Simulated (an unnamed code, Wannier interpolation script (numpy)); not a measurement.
# Strain and the Hall conductivities of LaP

Aim: follow the Hall conductivities of LaP as the cell is strained.

Main program and level: unnamed code; PBE, plane waves, spinors with spin–orbit coupling; Wannier interpolation.

### 1. The starting structure

It takes space group Fm-3m (No. 225, cubic). The conventional cell has a = 6.025 Å, b = 6.025 Å, c = 6.025 Å, α = 90.00°, β = 90.00°, γ = 90.00°. Nearest to La lie 6 P at 3.01 Å. Nearest to P lie 6 La at 3.01 Å. Farther neighbours are not listed.

The cell is taken from the Crystallography Open Database. 

### 2. SCF on spinors, the unnamed code

A spin Hall current needs spin–orbit coupling here, so the states are spinors from the start. The run fixes the density and the energy scale for the windows of the Wannier step. A path through the zone is solved too, as a test for the model.

Contents of input.yaml:

```yaml
crystal:
  lattice:
    - [0.0, 3.0125, 3.0125]
    - [3.0125, 0.0, 3.0125]
    - [3.0125, 3.0125, 0.0]
  atoms:
    - { symbol: La, position: [0.0, 0.0, 0.0] }
    - { symbol: P, position: [0.5, 0.5, 0.5] }
kpoints:
  mp_grid: { grid: [6, 6, 6] }
  band_path:
    path:
      - [0.0, 0.0, 0.0]
      - [0.5, 0.0, 0.5]
      - [0.625, 0.25, 0.625]
      - [0.375, 0.375, 0.75]
      - [0.0, 0.0, 0.0]
      - [0.5, 0.5, 0.5]
    npoints: 15
scf:
  occupations: { method: fermi_dirac, width: 0.05 }
  n_extra_bands: 34
  max_iter: 120
hamiltonian:
  xc: pbe
magnetization:
  noncollinear: true
  spin_orbit: true
output:
  write_bands: true
  eigenvalues: true
checkpoint:
  write: ck
```

The run is started by

```sh
dft run input.yaml --threads 4 --pin off --max-ram 9216MiB --backend cpu --events-out ev --progress --plain --runs-dir out
```

Numbers of over 12 decimals in the logs are rounded to 6 here.

Log:

```text
scf.n_extra_bands = 34 over 16 filled bands (N_el = 16.0): the run solves 50 bands
Engine: dft, x86_64-unknown-linux-gnu
Pseudopotentials: kind: paw_fr
Pseudopotential: La, paw_fr, valence charge 11, recommended cutoff 420 eV (normal), La.paw#standard-fr
Pseudopotential: P, paw_fr, valence charge 5, recommended cutoff 420 eV (normal), P.paw#standard-fr
Functional definition: PBE
[...]
k-point 0: bands = [... 12 lower, 9.0997, 9.0997, 9.0997, 9.0997, 10.7421, 10.7421, 10.7421, 10.7421, ... 30 higher]
  k-point 1: bands = [... 12 lower, 8.3960, 8.3960, 8.4252, 8.4252, 10.7876, 10.7876, 11.0910, 11.0910, ... 30 higher]
  k-point 2: bands = [... 12 lower, 7.6033, 7.6033, 7.6107, 7.6107, 11.1211, 11.1211, 11.5859, 11.5859, ... 30 higher]
  k-point 15: bands = [... 12 lower, 7.9525, 7.9525, 8.1748, 8.1748, 10.4100, 10.4100, 11.6512, 11.6512, ... 30 higher]
[key lines of the parts left out:]
SCF converged after 7 iterations
Magnetization: |M| = 0.0000 μB,  M = (+0.0000, +0.0000, +0.0000) μB
Free energy (F): -7014.270462 eV
Fermi energy:    9.024859 eV
```

The job ended after 6.9 s (4 threads of Intel Xeon Platinum 8488C (Sapphire Rapids), shared host; peak memory 0.62 GiB; 22 s of CPU time).

This step gave:

| Property | Result |
| --- | --- |
| Fermi energy | 9.025 eV |

The run, held to time reversal, converged; its Fermi energy lies at 9.02 eV on this program's zero.

### 3. Overlaps and projections

The dense sums are done on a tight-binding model made from this coarse mesh. The frozen window covers the Fermi energy, where the model has to be best; the outer window reaches high to give the trial orbitals states to project on.

Trial orbitals: La 6s, La 6p, La 5d, La 4f, P 3s and P 3p (40 spinor functions). The windows are counted from the Fermi energy of the run before: outer to 27.4 eV above it, frozen to 3.0 eV.

input.yaml, the sections that differ from step 2:

```yaml
kpoints:
  mp_grid: { grid: [6, 6, 6] }
checkpoint:
  read: ck
output:
  wannier:
    kmesh: [4, 4, 4]
    projections:
      - { species: La, l: s, shell: 6 }
      - { species: La, l: p, shell: 6 }
      - { species: La, l: d, shell: 5 }
      - { species: La, l: f, shell: 4 }
      - { species: P, l: s, shell: 3 }
      - { species: P, l: p, shell: 3 }
    seedname: w
    disentanglement: { window: [-0.34, 36.44], frozen_window: [-0.34, 12.02] }
# crystal, scf, hamiltonian, magnetization: as in step 2
```

Log:

```text
La: projections on atomic orbitals take those of the free atom [Kr 4d10] 4f0 5s2 5p6 5d1 6s2, of charge +0.00 (hamiltonian.pseudopotentials.projection_atoms); the dataset's partial waves leave at most 8.5e-6 of an orbital's norm unspanned inside its sphere
[...]
k-point 0: bands = [... 12 lower, 9.0997, 9.0997, 9.0997, 9.0997, 10.7421, 10.7421, 10.7421, 10.7421, ... 30 higher]
  k-point 1: bands = [... 12 lower, 8.3960, 8.3960, 8.4252, 8.4252, 10.7876, 10.7876, 11.0909, 11.0909, ... 30 higher]
  k-point 2: bands = [... 12 lower, 7.6033, 7.6033, 7.6107, 7.6107, 11.1211, 11.1211, 11.5859, 11.5859, ... 30 higher]
  k-point 15: bands = [... 12 lower, 7.9525, 7.9525, 8.1748, 8.1748, 10.4100, 10.4100, 11.6512, 11.6512, ... 30 higher]
[key lines of the parts left out:]
SCF converged after 2 iterations
Magnetization: |M| = 0.0000 μB,  M = (+0.0000, +0.0000, +0.0000) μB
Free energy (F): -7014.270462 eV
Fermi energy:    9.024860 eV
```

Elapsed: 7.1 s, on 4 threads; peak memory 0.68 GiB.

The run warns that some states missed the solver's threshold; the test on the path below shows whether that reached the model.

The run wrote the overlaps, projections and energies for the next step.

### 4. Berry-phase sums

The spin Berry curvature peaks sharply where spin–orbit coupling splits states near the Fermi energy, so the sum is repeated on finer meshes, and a temperature smooths the occupation step.

A script picks the subspace from the projections, lowers the spread by a short descent, and takes spin and orbital operators from the orthonormalised projections. Pairs of states closer than 0.02 eV are damped in the spin and orbital sums (the key broadening serves the optics alone). Meshes are rounded to multiples of the Wannier mesh, and the results are averaged over the point group, which imposes its zeros and equalities. The tops of the windows are set anew from the energies on the Wannier mesh. 

Contents of berry.in:

```
seed = w
model = projections
fermi_energy = 9.02486
temperature = 300
threads = 4
electrons = 8
meshes = 24 24 24  48 48 48  72 72 72
reduce_mesh = true
outer_window = -0.34 35.49
frozen_window = -0.34 12.02
subspace_iterations = 15
spread_steps = 150
start = atomic
broadening = 0.1
bands_file = bands.tsv
path = 0 0 0  0.5 0 0.5  0.625 0.25 0.625  0.375 0.375 0.75  0 0 0  0.5 0.5 0.5
check_window = 1.5
```

The run is started by

```sh
python berry.py berry.in
```

Log:

```text
Wannier interpolation of Berry-phase quantities

 bands 84, functions 40, k-points 64 (4 4 4), neighbours 8
 states in the outer window: 66 to 74; frozen: 14 to 20
 subspace: Omega_I = 40.9926 A^2 after 15 iterations; least singular value of the projections 6.70e-02; spread descent 23 steps; share on the trial orbitals 0.9870
 total spread 69.4383 A^2
   n      centre (A)                     spread (A^2)
   1    0.0000    0.0000    0.0000     3.2826
   2    0.0000    0.0000    0.0000     3.2826
   3    0.0000    0.0000    0.0000     3.6954
   4    0.0000    0.0000    0.0000     3.6954
   5    0.0000    0.0000    0.0000     3.6954
   6    0.0000    0.0000    0.0000     3.6954
[...]
sums are averaged over 96 operations of the point group (48 with time reversal)
 Fermi level of the model for 8 electrons at 300 K: 9.0456 eV (+21 meV from the typed one)

 bands on the path within 1.5 eV of the Fermi level: miss against the run's own, r.m.s. 20.3 meV, largest 98 meV (824 levels)
 model ready after 13 s

 anomalous Hall conductivity at the Fermi level (S/cm)
   mesh            T = 0: yz          zx          xy    |  T: yz          zx          xy       seconds   points summed
   24   24   24          0.0         0.0         0.0  |         0.0         0.0         0.0      17.2     13824
   48   48   48          0.0         0.0         0.0  |         0.0         0.0         0.0       6.7      4608
   72   72   72          0.0         0.0         0.0  |         0.0         0.0         0.0      16.5     12480
 mesh 24 24 24: spin Hall z:xy x:yz y:zx     -50.5     -50.5     -50.5; orbital    -453.6    -453.6    -453.6; Nernst   0.000   0.000   0.000
 mesh 48 48 48: spin Hall z:xy x:yz y:zx     -46.0     -46.0     -46.0; orbital    -458.1    -458.1    -458.1; Nernst   0.000   0.000   0.000
 mesh 72 72 72: spin Hall z:xy x:yz y:zx     -47.9     -47.9     -47.9; orbital    -458.2    -458.2    -458.2; Nernst   0.000   0.000   0.000
 largest part removed by the averaging on the shifted mesh 24 24 24 (noise of model and mesh): ahc 0, shc 1, ohc 17

 at the Fermi level, T = 300 K: states below 8.000, density of states 0.131 /eV a cell
[...]
plasma energies xx yy zz (eV):    0.847    0.847    0.847
[...]
spin Hall conductivity ((hbar/e) S/cm); rows current, columns field
   x         0.0        0.0        0.0
             0.0        0.0      -47.9
             0.0       47.9        0.0
   y         0.0        0.0       47.9
             0.0        0.0        0.0
           -47.9        0.0        0.0
   z         0.0      -47.9        0.0
            47.9        0.0        0.0
             0.0        0.0        0.0
 orbital (atom-centred) Hall conductivity ((hbar/e) S/cm); rows current, columns field
   x         0.0        0.0        0.0
             0.0        0.0     -458.2
             0.0      458.2        0.0
   y         0.0        0.0      458.2
             0.0        0.0        0.0
          -458.2        0.0        0.0
   z         0.0     -458.2        0.0
           458.2        0.0        0.0
             0.0        0.0        0.0
[...]
done after 54 s
```

It took 54 s on 4 threads; peak memory 0.43 GiB.

Counting electrons on the dense mesh moves the Fermi energy by +21 meV from the typed one; the mesh and smearing of the self-consistent run and the miss of the model all enter. All sums of the script use the moved value.

The model follows the run's bands within 1.5 eV of the Fermi energy to 20 meV r.m.s. and 98 meV at worst, inside the 50 and 400 meV that were set as limits.

On the meshes from coarse to fine the spin Hall component z:xy at 300 K reads -50, -46 and -48 (hbar/e) S/cm. The last step changes it by about 4 %.

T = 300 K, mesh [72, 72, 72]. The spin Hall conductivity, z:xy = x:yz = y:zx by shift of the Fermi energy, zero at the neutral filling:

shift of the Fermi energy (eV), spin Hall conductivity, z:xy = x:yz = y:zx ((hbar/e) S/cm) and a bar from the least value:
```
    -1.50        226 ##########
    -1.35        374 ################
    -1.20        667 ###########################
    -1.05        745 ##############################
    -0.95        472 ####################
    -0.80        317 ##############
    -0.65        325 ##############
    -0.50        239 ###########
    -0.35         46 ####
    -0.20        -45 
    -0.05        -49 
     0.00        -48 
     0.05        -48 
     0.20        -35 #
     0.35        -27 #
     0.50        -23 #
     0.65        -21 #
     0.80        -20 #
     0.95        -20 #
     1.05        -22 #
     1.20        -24 #
     1.35        -30 #
     1.50        -38
```

### 5. The state with spin–orbit coupling, the unnamed code

The cell is changed (axial strain +0.080, counted from the unstrained cell), and the chain is run anew.

The cell differs from the one that the last finished run ended in (a 4.260 → 4.358 Å, b 4.260 → 4.358 Å, c 4.260 → 4.099 Å, α 60.0 → 61.9°, β 60.0 → 61.9°, γ 60.0 → 56.1°).

input.yaml, the sections that differ from step 3:

```yaml
crystal:
  lattice:
    - [0.0, 2.89877948, 3.2535]
    - [2.89877948, 0.0, 3.2535]
    - [2.89877948, 2.89877948, 0.0]
  atoms:
    - { symbol: La, position: [0.0, 0.0, 0.0] }
    - { symbol: P, position: [0.5, 0.5, 0.5] }
kpoints:
  mp_grid: { grid: [6, 6, 6] }
  band_path:
    path:
      - [0.0, 0.0, 0.0]
      - [0.0, 0.5, 0.5]
      - [0.25, 0.75, 0.5]
      - [0.0, 0.5, 0.0]
      - [0.0, 0.0, 0.0]
      - [0.5, 0.5, 0.0]
    npoints: 15
output:
  write_bands: true
  eigenvalues: true
checkpoint:
  write: ck
# scf, hamiltonian, magnetization: as in step 3
```

The run is started by

```sh
dft run input.yaml --threads 4 --pin off --max-ram 9216MiB --backend cpu --events-out ev --progress --plain --runs-dir out
```

Log:

```text
[...]
Crystal: 2 atoms, lattice volume = 54.678 Å³
Basis set: ecut = 420 eV, 1079 PW (Γ)
Bands: 50, of which v1, the nominal top of the filled ones, is band 16 counted from 1 (15 counted from 0)
Symmetry: 16 space group operations + 16 with time reversal
[...]
k-points: 30 of 216
Projection manifold: j_resolved (fully-relativistic pseudo-atomic orbitals)
[...]
k-point 0: bands = [... 12 lower, 9.1453, 9.1453, 9.2295, 9.2295, 10.1608, 10.1608, 10.8304, 10.8304, ... 30 higher]
  k-point 1: bands = [... 12 lower, 8.3376, 8.3376, 8.4790, 8.4790, 10.6170, 10.6170, 11.0713, 11.0713, ... 30 higher]
  k-point 2: bands = [... 12 lower, 7.5179, 7.5179, 7.5867, 7.5867, 11.1562, 11.1562, 11.5734, 11.5734, ... 30 higher]
  k-point 29: bands = [... 12 lower, 8.8749, 8.8749, 8.9772, 8.9772, 9.1302, 9.1302, 11.9193, 11.9193, ... 30 higher]
[key lines of the parts left out:]
SCF converged after 7 iterations
Magnetization: |M| = 0.0000 μB,  M = (+0.0000, +0.0000, +0.0000) μB
Free energy (F): -7014.076220 eV
Fermi energy:    9.130161 eV
```

Elapsed: 6.9 s, on 4 threads; peak memory 0.63 GiB; 26 s of CPU time.

Numbers from this step:

| Item | Value |
| --- | --- |
| Fermi energy | 9.130 eV |

The run, held to time reversal, converged; its Fermi energy lies at 9.13 eV on this program's zero.

### 6. Overlaps and projections

The Wannier step is made anew for this run.

Trial orbitals: La 6s, La 6p, La 5d, La 4f, P 3s and P 3p (40 spinor functions). The windows are counted from the Fermi energy of the run before: outer to 27.4 eV above it, frozen to 3.0 eV.

input.yaml, the sections that differ from step 5:

```yaml
kpoints:
  mp_grid: { grid: [6, 6, 6] }
checkpoint:
  read: ck
output:
  wannier:
    kmesh: [4, 4, 4]
    projections:
      - { species: La, l: s, shell: 6 }
      - { species: La, l: p, shell: 6 }
      - { species: La, l: d, shell: 5 }
      - { species: La, l: f, shell: 4 }
      - { species: P, l: s, shell: 3 }
      - { species: P, l: p, shell: 3 }
    seedname: w
    disentanglement: { window: [-0.37, 36.54], frozen_window: [-0.37, 12.13] }
# crystal, scf, hamiltonian, magnetization: as in step 5
```

Log:

```text
[...]
Crystal: 2 atoms, lattice volume = 54.678 Å³
Basis set: ecut = 420 eV, 1079 PW (Γ)
Bands: 50, of which v1, the nominal top of the filled ones, is band 16 counted from 1 (15 counted from 0)
Symmetry: 16 space group operations + 16 with time reversal
[...]
k-points: 30 of 216
Projection manifold: j_resolved (fully-relativistic pseudo-atomic orbitals)
[...]
k-point 0: bands = [... 12 lower, 9.1453, 9.1453, 9.2295, 9.2295, 10.1608, 10.1608, 10.8303, 10.8303, ... 30 higher]
  k-point 1: bands = [... 12 lower, 8.3376, 8.3376, 8.4790, 8.4790, 10.6170, 10.6170, 11.0713, 11.0713, ... 30 higher]
  k-point 2: bands = [... 12 lower, 7.5179, 7.5179, 7.5867, 7.5867, 11.1563, 11.1563, 11.5734, 11.5734, ... 30 higher]
  k-point 29: bands = [... 12 lower, 8.8749, 8.8749, 8.9772, 8.9772, 9.1302, 9.1302, 11.9193, 11.9193, ... 30 higher]
[key lines of the parts left out:]
SCF converged after 2 iterations
Magnetization: |M| = 0.0000 μB,  M = (+0.0000, +0.0000, +0.0000) μB
Free energy (F): -7014.076220 eV
Fermi energy:    9.130164 eV
```

Wall time 9.8 s (4 threads); peak memory 0.7 GiB.

The run warns that some states missed the solver's threshold; the test on the path below shows whether that reached the model.

The run wrote the overlaps, projections and energies for the next step.

### 7. Sums over the zone

The script again builds its own model from the overlaps and sums it.

Contents of berry.in:

```
seed = w
model = projections
fermi_energy = 9.13016
temperature = 300
threads = 4
electrons = 8
meshes = 20 20 20  40 40 40  60 60 60
reduce_mesh = true
outer_window = -0.37 34.84
frozen_window = -0.37 12.13
subspace_iterations = 15
spread_steps = 150
start = atomic
broadening = 0.1
bands_file = bands.tsv
path = 0 0 0  0 0.5 0.5  0.25 0.75 0.5  -0 0.5 -0  0 0 0  0.5 0.5 0
check_window = 1.5
```

The run is started by

```sh
python berry.py berry.in
```

Log:

```text
Wannier interpolation of Berry-phase quantities

 bands 82, functions 40, k-points 64 (4 4 4), neighbours 10
 states in the outer window: 64 to 72; frozen: 14 to 20
 subspace: Omega_I = 41.2080 A^2 after 15 iterations; least singular value of the projections 6.00e-02; spread descent 150 steps; share on the trial orbitals 0.9871
 total spread 50.8427 A^2
   n      centre (A)                     spread (A^2)
   1   -0.6256    0.6228    0.6773     1.7697
   2    0.6255   -0.6230   -0.6783     1.7708
   3   -0.6166    0.6148   -0.6882     1.7622
   4    0.6160   -0.6144    0.6893     1.7619
   5    0.6164    0.6201    0.6899     1.7669
   6   -0.6164   -0.6197   -0.6903     1.7672
[...]
sums are averaged over 32 operations of the point group (16 with time reversal)
 Fermi level of the model for 8 electrons at 300 K: 9.1269 eV (-3 meV from the typed one)

 bands on the path within 1.5 eV of the Fermi level: miss against the run's own, r.m.s. 16.4 meV, largest 66 meV (842 levels)
 model ready after 31 s

 anomalous Hall conductivity at the Fermi level (S/cm)
   mesh            T = 0: yz          zx          xy    |  T: yz          zx          xy       seconds   points summed
   20   20   20          0.0         0.0         0.0  |         0.0         0.0         0.0       8.2      8000
   40   40   40          0.0         0.0         0.0  |         0.0         0.0         0.0       6.8      6528
   60   60   60          0.0         0.0         0.0  |         0.0         0.0         0.0      18.4     18432
 mesh 20 20 20: spin Hall z:xy x:yz y:zx    -320.8     -66.4     -68.9; orbital    -142.9    -687.5      69.9; Nernst   0.000   0.000   0.000
 mesh 40 40 40: spin Hall z:xy x:yz y:zx    -284.0     -76.9     -79.6; orbital    -201.0    -683.8      66.1; Nernst   0.000   0.000   0.000
 mesh 60 60 60: spin Hall z:xy x:yz y:zx    -295.3     -72.9     -75.4; orbital    -160.2    -682.2      71.6; Nernst   0.000   0.000   0.000
 largest part removed by the averaging on the shifted mesh 20 20 20 (noise of model and mesh): ahc 1, shc 4, ohc 233

 at the Fermi level, T = 300 K: states below 8.000, density of states 0.164 /eV a cell
[...]
plasma energies xx yy zz (eV):    0.947    0.947    0.882
[...]
spin Hall conductivity ((hbar/e) S/cm); rows current, columns field
   x         0.0        0.0        0.0
             0.0        0.0      -72.9
             0.0       75.4        0.0
   y         0.0        0.0       72.9
             0.0        0.0        0.0
           -75.4        0.0        0.0
   z         0.0     -295.3        0.0
           295.3        0.0        0.0
             0.0        0.0        0.0
 orbital (atom-centred) Hall conductivity ((hbar/e) S/cm); rows current, columns field
   x         0.0        0.0        0.0
             0.0        0.0     -682.2
             0.0      -71.6        0.0
   y         0.0        0.0      682.2
             0.0        0.0        0.0
            71.6        0.0        0.0
   z         0.0     -160.2        0.0
           160.2        0.0        0.0
             0.0        0.0        0.0
[...]
done after 64 s
```

It took 65 s on 4 threads; peak memory 0.44 GiB.

The model follows the run's bands within 1.5 eV of the Fermi energy to 16 meV r.m.s. and 66 meV at worst, inside the 50 and 400 meV that were set as limits.

On the meshes from coarse to fine the spin Hall component z:xy at 300 K reads -321, -284 and -295 (hbar/e) S/cm. The last step changes it by about 4 %.

(Part 1 of 2 ends here.)

[Logs and program files are shortened in this print: banners, set-up blocks, solver, clock and traceback lines can be left out without a mark of their own.]

[Logs are printed without paths, hosts, clocks, repeated set-up lines and the standing remarks that a program may print on its own settings, such as how far it seeks lower states.]

[Hosts, paths, dates, database ids (printed as entryN), source tags and the programs' standing remarks are cut or masked in the printed files.]

[Where a cell is said to come from a database of computed structures, the database is the Materials Project.]

[Lattice constants of own cells that a recipe calls measured were typed without a cited source.]
